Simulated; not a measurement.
System: EuCd2Sb2, space group P-3m1.

It takes space group P-3m1 (No. 164, trigonal). Conventional cell: a = 4.744 Å, b = 4.744 Å, c = 7.705 Å, α = 90.00°, β = 90.00°, γ = 120.00°. Eu has 6 Sb at 3.33 Å nearest. Nearest to Cd lie 4 Sb at 2.89 to 3.00 Å. Sb has 4 Cd at 2.89 to 3.00 Å and 3 Eu at 3.33 Å nearest. Farther neighbours are not listed.

```
Eu Cd Sb
1.0
     4.74392    0.00000    0.00000
    -2.37196    4.10836    0.00000
     0.00000    0.00000    7.70452
Eu Cd Sb
1 2 2
Cartesian
  0.0000 0.0000 0.0000
  2.3720 1.3695 2.8145
  0.0000 2.7389 4.8900
  2.3720 1.3695 5.8124
  0.0000 2.7389 1.8921
```

Computed with an electronic-structure code: PBE with U = 6 eV on Eu f; plane-wave spin-polarised DFT, collinear, default PAW files, self-consistent single point. Run with cutoff 420 eV, 8×8×6 k-mesh, Fermi-Dirac occupations, smearing width 0.15 eV, initial order ferro +, supercell matrix ([1, 0, 0], [0, 1, 0], [0, 0, 1]), start orbitals atoms, starting moments 7 0 0 0 0 μB. The run is spin-polarised. Functional: PBE with U = 6 eV on Eu f. The cell is a computed entry of a database, at its computed volume; whether it is the phase that this substance takes at low temperature was not checked, so the results belong to this structure alone. The 4f shell is half filled, so it carries no orbital moment to first order.

Q: Give the site moment at this level of theory.

By Hund's rule a half-filled 4f shell holds seven parallel spins, so Eu carries about 7 μB. The site moments add up to 6.88 μB, near the cell's 7.00 μB; the rest lies between the atoms. Symmetry leaves 3 kinds of site among the 5 atoms, and equivalent atoms carry values of equal size. Of the site moment by atom, the largest in size is 6.94 μB, on Eu1.

Site moment by atom:

| atom | site moment (μB) |
| --- | --- |
| Eu1 | 6.94 |
| Cd2 | -0.01 |
| Cd3 | -0.01 |
| Sb4 | -0.03 |
| Sb5 | -0.03 |

Measured cost: 31 s on 4 threads of Arm Neoverse V2, shared host (SCF, PBE+U, spin-polarised, EuCd2Sb2, 5 atoms, k-mesh 8×8×6, cutoff 420 eV).

[Logs and program files are shortened in this print: banners, set-up blocks, solver, clock and traceback lines can be left out without a mark of their own.]

[Logs are printed without paths, hosts, clocks, repeated set-up lines and the standing remarks that a program may print on its own settings, such as how far it seeks lower states.]

[Hosts, paths, dates, database ids (printed as entryN), source tags and the programs' standing remarks are cut or masked in the printed files.]

[Where a cell is said to come from a database of computed structures, the database is the Materials Project.]
